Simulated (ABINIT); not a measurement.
Planning a run of ABINIT 10.8.3 on MoS2 (P6_3/mmc). The input:

```
acell 3*1.0 Angstrom
rprim 
  3.232380000004 -0.000000000001 0.000000000000
  -1.616190000001 2.799323194689 0.000000000000
  0.000000000000 0.000000000000 12.188567794828
ntypat 2
znucl 42 16
natom 6
typat 1 1 2 2 2 2
xred 
  0.333333333333 0.666666666667 0.250000000000
  0.666666666667 0.333333333333 0.750000000000
  0.333333333333 0.666666666667 0.623504525225
  0.666666666667 0.333333333333 0.123504525225
  0.333333333333 0.666666666667 0.876495474775
  0.666666666667 0.333333333333 0.376495474775
pp_dirpath "pseudos"
pseudos "Mo.upf, S.upf"
ecut 36
ngkpt 3 3 1
nshiftk 1
shiftk 0 0 0
kptopt 1
chksymbreak 0
istwfk *1
occopt 1
irdwfk 1
optdriver 3
nband 233
ecuteps 5.298
inclvkb 2
awtr 1
symchi 1
indata_prefix "in"
outdata_prefix "out"
tmpdata_prefix "tmp"
```

The database entry behind the starting cell differs from later determinations by our own check (about 0.3 % long), so it need not match the best structure at ambient conditions.

```sh
OMP_NUM_THREADS=1 mpirun -n 4 abinit run.abi > log
```

Estimate wall time and host memory on 4 MPI ranks of Arm Neoverse V1, shared host.

It took 55 s; on shared hardware allow 28 s to 1.8 min. Peak host memory was 1.1 GiB.

[Paths, hosts, dates, memory and timing lines, banners, echoed tables and standing remarks are left out of the program output.]

[Logs are printed without paths, hosts, clocks, repeated set-up lines and the standing remarks that a program may print on its own settings, such as how far it seeks lower states.]

[Runs of the session that timed out or met a known fault of the program may be left out.]

[Hosts, paths, dates, database ids (printed as entryN), source tags and the programs' standing remarks are cut or masked in the printed files.]

[G0W0 gaps are taken among the corrected bands and points alone; a level outside them can change the order at an edge.]

[Where the unnamed code stands beside ABINIT at settings called matched, ABINIT's density can come from a denser mesh and the files from another edition; pairs whose starting gaps differed by over 0.03 eV were left out, so agreement reads better than it is.]
